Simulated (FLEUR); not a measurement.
**GeRh: parallel and opposed starts**

Aim: find out whether GeRh carries moments, and which collinear order costs least.

Program: FLEUR MaX-R8.1. Level of theory: PBE; all-electron FLAPW, Dirac cores, scalar-relativistic bands. Results are calculated unless marked as measured.

## 1. The structure

Symmetry: P2_13, No. 198, cubic system. The conventional cell has a = 4.908 Å, b = 4.908 Å, c = 4.908 Å, α = 90.00°, β = 90.00°, γ = 90.00°. Nearest to Ge lie 4 Rh at 2.42 to 2.47 Å. Nearest to Rh lie 4 Ge at 2.42 to 2.47 Å. Farther neighbours are not listed.

Structure file:

```
Ge Rh
1.0
     4.90839    0.00000    0.00000
     0.00000    4.90839    0.00000
     0.00000    0.00000    4.90839
Ge Rh
4 4
Direct
  0.16628 0.33372 0.66628
  0.33372 0.66628 0.16628
  0.66628 0.16628 0.33372
  0.83372 0.83372 0.83372
  0.88221 0.61779 0.38221
  0.61779 0.38221 0.88221
  0.38221 0.88221 0.61779
  0.11779 0.11779 0.11779
```

The cell comes from a database of computed structures and need not be the stable phase.

## 2. Start 1: ferro ++++

The parallel start is the test of whether parallel moments hold.

inpgen writes inp.xml from crystal.txt; cutoffs, mixing, functional, smearing and local orbitals are then set in the file. The k list default-1 (kpts.xml, not shown) is a Γ-centred 6×6×6 mesh; where the ranks do not divide the number of points, some are split in two of half the weight.

Input file inp.xml:

```
<?xml version="1.0" encoding="UTF-8" standalone="no"?>
<fleurInput fleurInputVersion="0.39">
   <comment>
      GeRh
   </comment>
   <calculationSetup>
      <cutoffs Kmax="3.69" Gmax="11.1" GmaxXC="11.1" numbands="0"/>
      <scfLoop itmax="90" minDistance="0.00002" maxIterBroyd="15" imix="Anderson" alpha="0.05" precondParam="0.0" spinf="2.0" sdNocoIR="T"/>
      <coreElectrons ctail="T" frcor="F" kcrel="0" coretail_lmax="0"/>
      <xcFunctional name="pbe" relativisticCorrections="F"/>
      <magnetism jspins="2"/>
      <soc l_soc="F" theta="0.0" phi="0.0" spav="F"/>
      <expertModes spex="0" secvar="F"/>
      <geometryOptimization l_f="F" forcealpha="1.0" forcemix="BFGS" epsdisp="0.00001" epsforce="0.00001"/>
      <ldaU l_linMix="F" mixParam="0.05" spinf="1.0"/>
   </calculationSetup>
   <cell>
      <bzIntegration valenceElectrons="116.0" mode="hist" fermiSmearingEnergy="0.00183747">
         <kPointListSelection listName="default-1"/>
         <xi:include xmlns:xi="http://www.w3.org/2001/XInclude" href="kpts.xml"> </xi:include>
      </bzIntegration>
      <xi:include xmlns:xi="http://www.w3.org/2001/XInclude" href="sym.xml"> </xi:include>
      <bulkLattice scale="1.0">
         <bravaisMatrix>
            <row-1>    9.2755109796910524     0.0000000000000000     0.0000000000000000</row-1>
            <row-2>    0.0000000000000000     9.2755109796910524     0.0000000000000000</row-2>
            <row-3>    0.0000000000000000     0.0000000000000000     9.2755109796910524</row-3>
         </bravaisMatrix>
      </bulkLattice>
   </cell>
   <atomSpecies>
      <species name="Germanium (Ge)" element="Ge" atomicNumber="32">
         <mtSphere radius="2.22" gridPoints="735" logIncrement="0.017"/>
         <atomicCutoffs lmax="8" lnonsphr="6"/>
         <electronConfig flipSpins="F">
            <coreConfig>(1s1/2) (2s1/2) (2p1/2) (2p3/2) (3s1/2) (3p1/2) (3p3/2)</coreConfig>
            <valenceConfig>(4s1/2) (3d3/2) (3d5/2) (4p1/2) (4p3/2)</valenceConfig>
            <stateOccupation state="(4p1/2)" spinUp="0.333333" spinDown="0.333333"/>
            <stateOccupation state="(4p3/2)" spinUp="0.666667" spinDown="0.666667"/>
         </electronConfig>
         <energyParameters s="4" p="4" d="3" f="4"/>
      </species>
      <species name="Rhodium (R1.001" element="Rh" atomicNumber="45">
         <mtSphere radius="2.22" gridPoints="735" logIncrement="0.017"/>
         <atomicCutoffs lmax="8" lnonsphr="6"/>
         <electronConfig flipSpins="F">
            <coreConfig>(1s1/2) (2s1/2) (2p1/2) (2p3/2) (3s1/2) (3p1/2) (3p3/2) (4s1/2) (3d3/2) (3d5/2)</coreConfig>
            <valenceConfig>(4p1/2) (4p3/2) (5s1/2) (4d3/2) (4d5/2)</valenceConfig>
            <stateOccupation state="(5s1/2)" spinUp="0.5" spinDown="0.5"/>
            <stateOccupation state="(4d3/2)" spinUp="1.6" spinDown="1.6"/>
            <stateOccupation state="(4d5/2)" spinUp="2.9005" spinDown="1.8995"/>
         </electronConfig>
         <energyParameters s="5" p="5" d="4" f="4"/>
         <lo type="SCLO" l="1" n="4" eDeriv="0"/>
      </species>
   </atomSpecies>
   <atomGroups>
      <atomGroup species="Germanium (Ge)">
         <relPos label="                   1">.1662818700 .3337181300 -.3337181300</relPos>
         <relPos label="                   2">.3337181300 -.3337181300 .1662818700</relPos>
         <relPos label="                   3">-.3337181300 .1662818700 .3337181300</relPos>
         <relPos label="                   4">-.1662818700 -.1662818700 -.1662818700</relPos>
         <force calculate="T" relaxXYZ="TTT"/>
      </atomGroup>
      <atomGroup species="Rhodium (R1.001">
         <relPos label="                   5">-.1177905600 -.3822094400 .3822094400</relPos>
         <relPos label="                   6">-.3822094400 .3822094400 -.1177905600</relPos>
         <relPos label="                   7">.3822094400 -.1177905600 -.3822094400</relPos>
         <relPos label="                   8">.1177905600 .1177905600 .1177905600</relPos>
         <force calculate="T" relaxXYZ="TTT"/>
      </atomGroup>
   </atomGroups>
   <output dos="F" band="F" slice="F">
      <bandDOS minEnergy="-.5*Htr" maxEnergy="0.5*Htr" sigma="0.015" storeEVData="T"/>
      <plotting iplot="0" polar="F">
         <plot TwoD="T" vec1="  1.0  0.0  0.0" vec2="  0.0  1.0  0.0" vec3="  0.0  0.0  1.0" zero="  0.0  0.0  0.0" file="plot"/>
      </plotting>
      <moessbauerParams electricFieldGradient="F" isomerShift="F" coreHyperfine="F" valenceHyperfine="F"/>
   </output>
</fleurInput>
```

Input file crystal.txt:

```
GeRh
&input film=F cartesian=F /
4.90838903000  0.00000000000  0.00000000000
0.00000000000  4.90838903000  0.00000000000
0.00000000000  0.00000000000  4.90838903000
1.8897261246
1.0 1.0 1.0

8
32 0.16628187000  0.33371813000  0.66628187000
32 0.33371813000  0.66628187000  0.16628187000
32 0.66628187000  0.16628187000  0.33371813000
32 0.83371813000  0.83371813000  0.83371813000
45 0.88220944000  0.61779056000  0.38220944000 : 1.001
45 0.61779056000  0.38220944000  0.88220944000 : 1.001
45 0.38220944000  0.88220944000  0.61779056000 : 1.001
45 0.11779056000  0.11779056000  0.11779056000 : 1.001

&kpt div1=6 div2=6 div3=6 gamma=T /
```

On the command line:

```console
$ OMP_NUM_THREADS=1 inpgen -f crystal.txt > inpgen.log  # inp.xml is then edited as shown
$ OMP_NUM_THREADS=1 mpirun -n 4 fleur_MPI > fleur.log
```

What it wrote:

```text
Welcome to FLEUR        (www.flapw.de)
      MaX-Release 8.1          (www.max-centre.eu)

 ========== k-point set info ==========
 Selected k-point list: default-1
 k-point list type: mesh
 6 x 6 x 6
 Number of k points: 24

 ------------Calculation Setup---------------------------
 Number of MPI-tasks      :            4
 Number of PE/node        :            4
 Number of OMP-threads    :            1
 k-points in parallel     :            4
 pe's per k-point         :            1
 No of k-point loops      :            6
 Eigenvalue solver        :       lapack
 Number of basis functions:          715
 Approximate size of matrices (H+S) per k-point:         0.015 GB
 --------------------------------------------------------
 Iteration:     1   Distance:      11.07492171 me/bohr^3
 Iteration:     2   Distance:       9.91855585 me/bohr^3
 Iteration:     3   Distance:       7.05675759 me/bohr^3
 Iteration:     4   Distance:       3.11412499 me/bohr^3
 Iteration:     5   Distance:       3.48233673 me/bohr^3
 Iteration:     6   Distance:       1.33993423 me/bohr^3
 Iteration:     7   Distance:       0.97590579 me/bohr^3
 Iteration:     8   Distance:       0.40850157 me/bohr^3
 Iteration:     9   Distance:       0.18187631 me/bohr^3
 Iteration:    10   Distance:       0.10180016 me/bohr^3
 Iteration:    11   Distance:       0.01165601 me/bohr^3
 Iteration:    12   Distance:       0.01012581 me/bohr^3
 Iteration:    13   Distance:       0.00463175 me/bohr^3
 Iteration:    14   Distance:       0.00164264 me/bohr^3
 Iteration:    15   Distance:       0.00107957 me/bohr^3
 Iteration:    16   Distance:       0.00103842 me/bohr^3
 Iteration:    17   Distance:       0.00075839 me/bohr^3
 Iteration:    18   Distance:       0.00016369 me/bohr^3
 Iteration:    19   Distance:       0.00005192 me/bohr^3
 Iteration:    20   Distance:       0.00002948 me/bohr^3
 Iteration:    21   Distance:       0.00001762 me/bohr^3

 ********************************************************************
 Run finished successfully
 Stop message:
   all done
 ********************************************************************

--- out.xml (last complete iteration) ---
<iteration numberForCurrentRun="   21" overallNumber="   21">
         [... left out ...]
         <bandgap value="0.0000000000" units="eV"/>
         <sumValenceSingleParticleEnergies value="-34.8063652772" units="Htr"/>
         <FermiEnergy value="0.4407235119" units="Htr"/>
         <valenceDensity>
            <mtCharges spin="1">
               <mtCharge atomType="1" total="6.0639359" s="0.5269812" p="0.5181141" d="5.0016426" f="0.0134320"/>
               <mtCharge atomType="2" total="6.5222567" s="0.0992771" p="3.0662873" d="3.3471001" f="0.0082562"/>
            </mtCharges>
            <mtCharges spin="2">
               <mtCharge atomType="1" total="6.0639358" s="0.5269812" p="0.5181141" d="5.0016426" f="0.0134320"/>
               <mtCharge atomType="2" total="6.5222569" s="0.0992771" p="3.0662872" d="3.3471004" f="0.0082562"/>
            </mtCharges>
            <spinDependentCharge spin="1" total="58.0000000" interstitial="7.6552298" mtSpheres="50.3447701"/>
            <spinDependentCharge spin="2" total="58.0000000" interstitial="7.6552292" mtSpheres="50.3447708"/>
            <totalCharge value="116.0000000000"/>
         </valenceDensity>
         [... left out ...]
         <allElectronCharges>
            <spinDependentCharge spin="1" total="153.9999999" interstitial="7.6696143" mtSpheres="146.3303856"/>
            <spinDependentCharge spin="2" total="154.0000000" interstitial="7.6696137" mtSpheres="146.3303863"/>
            <totalCharge value="307.9999998979"/>
         </allElectronCharges>
         <magneticMomentsInMTSpheres units="muBohr">
            <globalMagMoment atomType="1" vec="0.00000   0.00000   0.00000"/>
            <localMagMoment atomType="1" vec="0.00000   0.00000   0.00000"/>
            <globalMagMoment atomType="2" vec="0.00000   0.00000   0.00000"/>
            <localMagMoment atomType="2" vec="0.00000   0.00000   0.00000"/>
         </magneticMomentsInMTSpheres>
         <moessbauerParams unitsHFF="kG" unitsIS="e/bohr^3" unitsEFG="Htr/bohr^2">
         </moessbauerParams>
         <totalEnergy value="   -27537.5122067623" units="Htr">
            <sumOfEigenvalues value="   -16214.4334228552">
               <coreElectrons value="-16179.6270575781"/>
               <valenceElectrons value="-34.8063652772"/>
            </sumOfEigenvalues>
            <densityCoulombPotentialIntegral value="-43601.1872504847"/>
            <densityEffectivePotentialIntegral value="-44741.6095121206"/>
            <chargeDenXCDenIntegral value="-875.2600639201"/>
            <FockExchangeEnergyValence value="0.0000000000"/>
            <FockExchangeEnergyCore value="0.0000000000"/>
            <atomTypeDependentContributions atomType="1">
               <electronNucleiInteractionDifferentMTs value="10094.1228458370"/>
               <MadelungTerm value="-74.0507713353"/>
            </atomTypeDependentContributions>
            <atomTypeDependentContributions atomType="2">
               <electronNucleiInteractionDifferentMTs value="23111.8111127344"/>
               <MadelungTerm value="-108.8498769585"/>
            </atomTypeDependentContributions>
            <tkbTimesEntropy value="0.0003977213"/>
            <freeEnergy value="-27537.5126044836"/>
            <extrapolationTo0K value="-27537.5124056230"/>
         </totalEnergy>
         <densityConvergence units="me/bohr^3">
            <chargeDensity spin="1" distance="0.0000143799"/>
            <chargeDensity spin="2" distance="0.0000077199"/>
            <overallChargeDensity distance="0.0000176180"/>
            <spinDensity distance="0.0000149119"/>
         </densityConvergence>
      </iteration>
```

Elapsed: 5.1 min, on 4 MPI ranks of AMD EPYC (Zen 3), shared host; peak memory 0.39 GiB.

The spin moment in the muffin-tin sphere vanishes on all atoms.

Read from the output:

```yaml
free_energy: -749333.8917 eV
program_s_band_gap_on_this_mesh_in_a_metal_only_a_level_spacing: 0 eV
final_state: non-magnetic
```

After 21 cycles the seed has died away: no moment is left.

## 3. Order 2, typed as antiferro ++--

Another pattern of signs weighs the neighbour shells otherwise.

Changes to inp.xml since step 2:

```diff
@@ -55,2 +55,15 @@
       </species>
+      <species name="Rhodium (R-1.001" element="Rh" atomicNumber="45">
+         <mtSphere radius="2.22" gridPoints="735" logIncrement="0.017"/>
+         <atomicCutoffs lmax="8" lnonsphr="6"/>
+         <electronConfig flipSpins="F">
+            <coreConfig>(1s1/2) (2s1/2) (2p1/2) (2p3/2) (3s1/2) (3p1/2) (3p3/2) (4s1/2) (3d3/2) (3d5/2)</coreConfig>
+            <valenceConfig>(4p1/2) (4p3/2) (5s1/2) (4d3/2) (4d5/2)</valenceConfig>
+            <stateOccupation state="(5s1/2)" spinUp="0.5" spinDown="0.5"/>
+            <stateOccupation state="(4d3/2)" spinUp="1.6" spinDown="1.6"/>
+            <stateOccupation state="(4d5/2)" spinUp="1.8995" spinDown="2.9005"/>
+         </electronConfig>
+         <energyParameters s="5" p="5" d="4" f="4"/>
+         <lo type="SCLO" l="1" n="4" eDeriv="0"/>
+      </species>
    </atomSpecies>
@@ -60,2 +73,5 @@
          <relPos label="                   2">.3337181300 -.3337181300 .1662818700</relPos>
+         <force calculate="T" relaxXYZ="TTT"/>
+      </atomGroup>
+      <atomGroup species="Germanium (Ge)">
          <relPos label="                   3">-.3337181300 .1662818700 .3337181300</relPos>
@@ -67,2 +83,5 @@
          <relPos label="                   6">-.3822094400 .3822094400 -.1177905600</relPos>
+         <force calculate="T" relaxXYZ="TTT"/>
+      </atomGroup>
+      <atomGroup species="Rhodium (R-1.001">
          <relPos label="                   7">.3822094400 -.1177905600 -.3822094400</relPos>
```

Changes to crystal.txt since step 2:

```diff
@@ -15,4 +15,4 @@
 45 0.61779056000  0.38220944000  0.88220944000 : 1.001
-45 0.38220944000  0.88220944000  0.61779056000 : 1.001
-45 0.11779056000  0.11779056000  0.11779056000 : 1.001
+45 0.38220944000  0.88220944000  0.61779056000 : -1.001
+45 0.11779056000  0.11779056000  0.11779056000 : -1.001
```

What it wrote:

```text
[banner, memory and clock lines left out]
Welcome to FLEUR        (www.flapw.de)
      MaX-Release 8.1          (www.max-centre.eu)

 ========== k-point set info ==========
 Selected k-point list: default-1
 k-point list type: mesh
 6 x 6 x 6
 Number of k points: 80

 ------------Calculation Setup---------------------------
 Number of PE/node        :            4
 Number of OMP-threads    :            1
 k-points in parallel     :            4
 pe's per k-point         :            1
 No of k-point loops      :           20
 Eigenvalue solver        :       lapack
 Number of basis functions:          715
 Approximate size of matrices (H+S) per k-point:         0.015 GB
 Iteration:     1   Distance:      11.13717446 me/bohr^3
 Iteration:     2   Distance:       9.79873085 me/bohr^3
 Iteration:     3   Distance:       6.63651554 me/bohr^3
 Iteration:     4   Distance:       3.01660897 me/bohr^3
 Iteration:     5   Distance:       2.73666568 me/bohr^3
 Iteration:     6   Distance:       1.15846628 me/bohr^3
 Iteration:     7   Distance:       0.48806780 me/bohr^3
 Iteration:     8   Distance:       0.36564395 me/bohr^3
 Iteration:     9   Distance:       0.18350253 me/bohr^3
 Iteration:    10   Distance:       0.30075806 me/bohr^3
 Iteration:    11   Distance:       0.02728551 me/bohr^3
 Iteration:    12   Distance:       0.03383339 me/bohr^3
 Iteration:    13   Distance:       0.01657893 me/bohr^3
 Iteration:    14   Distance:       0.00499501 me/bohr^3
 Iteration:    15   Distance:       0.00822848 me/bohr^3
 Iteration:    16   Distance:       0.00793965 me/bohr^3
 Iteration:    17   Distance:       0.00652330 me/bohr^3
 Iteration:    18   Distance:       0.00335289 me/bohr^3
 Iteration:    19   Distance:       0.00204576 me/bohr^3
 Iteration:    20   Distance:       0.00082833 me/bohr^3
 Iteration:    21   Distance:       0.00062576 me/bohr^3
 Iteration:    22   Distance:       0.00019353 me/bohr^3
 Iteration:    23   Distance:       0.00004767 me/bohr^3
 Iteration:    24   Distance:       0.00002335 me/bohr^3
 Iteration:    25   Distance:       0.00000913 me/bohr^3

 ********************************************************************
 Run finished successfully
 Stop message:
   all done
 ********************************************************************

--- out.xml (last complete iteration) ---
<iteration numberForCurrentRun="   25" overallNumber="   25">
         [... left out ...]
         <bandgap value="0.0000000000" units="eV"/>
         <sumValenceSingleParticleEnergies value="-34.8063619469" units="Htr"/>
         <FermiEnergy value="0.4407235333" units="Htr"/>
         <valenceDensity>
            <mtCharges spin="1">
               <mtCharge atomType="1" total="6.0639358" s="0.5269812" p="0.5181141" d="5.0016426" f="0.0134320"/>
               <mtCharge atomType="2" total="6.0639359" s="0.5269812" p="0.5181142" d="5.0016426" f="0.0134320"/>
               <mtCharge atomType="3" total="6.5222566" s="0.0992771" p="3.0662872" d="3.3471001" f="0.0082562"/>
               <mtCharge atomType="4" total="6.5222567" s="0.0992771" p="3.0662873" d="3.3471001" f="0.0082562"/>
            </mtCharges>
            <mtCharges spin="2">
               <mtCharge atomType="1" total="6.0639359" s="0.5269812" p="0.5181141" d="5.0016426" f="0.0134320"/>
               <mtCharge atomType="2" total="6.0639359" s="0.5269812" p="0.5181142" d="5.0016426" f="0.0134320"/>
               <mtCharge atomType="3" total="6.5222567" s="0.0992771" p="3.0662872" d="3.3471002" f="0.0082562"/>
               <mtCharge atomType="4" total="6.5222566" s="0.0992771" p="3.0662873" d="3.3471000" f="0.0082562"/>
            </mtCharges>
            <spinDependentCharge spin="1" total="58.0000000" interstitial="7.6552298" mtSpheres="50.3447702"/>
            <spinDependentCharge spin="2" total="58.0000000" interstitial="7.6552298" mtSpheres="50.3447702"/>
            <totalCharge value="116.0000000000"/>
         </valenceDensity>
         [... left out ...]
         <magneticMomentsInMTSpheres units="muBohr">
            <globalMagMoment atomType="1" vec="0.00000   0.00000   0.00000"/>
            <localMagMoment atomType="1" vec="0.00000   0.00000   0.00000"/>
            <globalMagMoment atomType="2" vec="0.00000   0.00000   0.00000"/>
            <localMagMoment atomType="2" vec="0.00000   0.00000   0.00000"/>
            <globalMagMoment atomType="3" vec="0.00000   0.00000   0.00000"/>
            <localMagMoment atomType="3" vec="0.00000   0.00000   0.00000"/>
            <globalMagMoment atomType="4" vec="0.00000   0.00000   0.00000"/>
            <localMagMoment atomType="4" vec="0.00000   0.00000   0.00000"/>
         </magneticMomentsInMTSpheres>
         [... left out ...]
         <totalEnergy value="   -27537.5122067795" units="Htr">
            <sumOfEigenvalues value="   -16214.4334158793">
               <coreElectrons value="-16179.6270539323"/>
               <valenceElectrons value="-34.8063619469"/>
            </sumOfEigenvalues>
            <densityCoulombPotentialIntegral value="-43601.1872454559"/>
            <densityEffectivePotentialIntegral value="-44741.6095076099"/>
            <chargeDenXCDenIntegral value="-875.2600642972"/>
            <FockExchangeEnergyValence value="0.0000000000"/>
            <FockExchangeEnergyCore value="0.0000000000"/>
         [... left out ...]
            <tkbTimesEntropy value="0.0003977212"/>
            <freeEnergy value="-27537.5126045006"/>
            <extrapolationTo0K value="-27537.5124056400"/>
         </totalEnergy>
         <densityConvergence units="me/bohr^3">
            <chargeDensity spin="1" distance="0.0000056951"/>
            <chargeDensity spin="2" distance="0.0000057083"/>
            <overallChargeDensity distance="0.0000091257"/>
            <spinDensity distance="0.0000068380"/>
         </densityConvergence>
      </iteration>
```

Wall time 17 min (4 MPI ranks); peak memory 0.81 GiB.

The spin moment in the muffin-tin sphere vanishes on all atoms.

Numbers from this step:

```yaml
free_energy: -749333.8917 eV
program_s_band_gap_on_this_mesh_in_a_metal_only_a_level_spacing: 0 eV
final_state: non-magnetic
```

It ends in the same state without moments as the first start; the 1.2e-4 meV a seeded atom between them is numerical noise.

(Continued in part 2 of 2.)

[Logs and program files are shortened in this print: banners, set-up blocks, solver, clock and traceback lines can be left out without a mark of their own.]

[Logs are printed without paths, hosts, clocks, repeated set-up lines and the standing remarks that a program may print on its own settings, such as how far it seeks lower states.]

[Hosts, paths, dates, database ids (printed as entryN), source tags and the programs' standing remarks are cut or masked in the printed files.]

[Where a cell is said to come from a database of computed structures, the database is the Materials Project.]
